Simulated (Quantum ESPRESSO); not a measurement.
Records of electronic-structure calculations.

```json
{"subject": "Ca (Fm-3m): pw.x, ph.x and EPW", "lattice_ang": [[-0.0, 2.6686, 2.6686], [2.6686, -0.0, 2.6686], [2.6686, 2.6686, 0.0]], "atoms": [["Ca", 0.0, 0.0, 0.0]], "method": "DFT LDA, scalar-relativistic, plane waves, PseudoDojo 0.4.1 norm-conserving pseudopotentials", "program": "Quantum ESPRESSO 7.5", "settings_of_one_run": "cutoff 979.6 eV, cold occupations, smearing width 0.2721 eV, n Wannier 9, projections Ca: s;p;d, frozen window top 2.5 eV over the Fermi level, coarse k mesh 8×8×8, 4×4×4 q-mesh, 12×12×12 k-mesh, fine q mesh 20×20×20, fine mesh 40×40×40, delta width 0 eV; 0 is adaptive, window 0.32 eV, temperatures (150, 200, 273, 300, 400, 500) K", "cost": "14 runs, 2 h in all on 8 MPI ranks of Arm Neoverse N1, shared host (the runs of this entry)", "notes": "No branch goes imaginary on this path. Between 150 and 500 K the resistivity rises by a factor of 2.28, against 3.33 for a straight line through the origin; phonon scattering should fall faster than that line on cooling, so the temperature dependence is not converged. The q mesh of ph.x (4×4×4), the k mesh and smearing of the ground state (12×12×12) and EPW’s coarse k mesh (8×8×8) were not varied. Only scattering by harmonic phonons counts; impurities, grain boundaries and thermal expansion are left out.", "results": {"wannier_functions_band_error": "9 functions; 2 meV r.m.s.", "resistivity_at_300_k_24x24x24": "20.1 μΩ cm", "resistivity_at_300_k_32x32x32": "18.0 μΩ cm", "resistivity_at_300_k_40x40x40": "18.4 μΩ cm"}}
```

[The logs of pw.x and epw.x are selected lines.]

[Logs are printed without paths, hosts, clocks, repeated set-up lines and the standing remarks that a program may print on its own settings, such as how far it seeks lower states.]

[Hosts, paths, dates, database ids (printed as entryN), source tags and the programs' standing remarks are cut or masked in the printed files.]
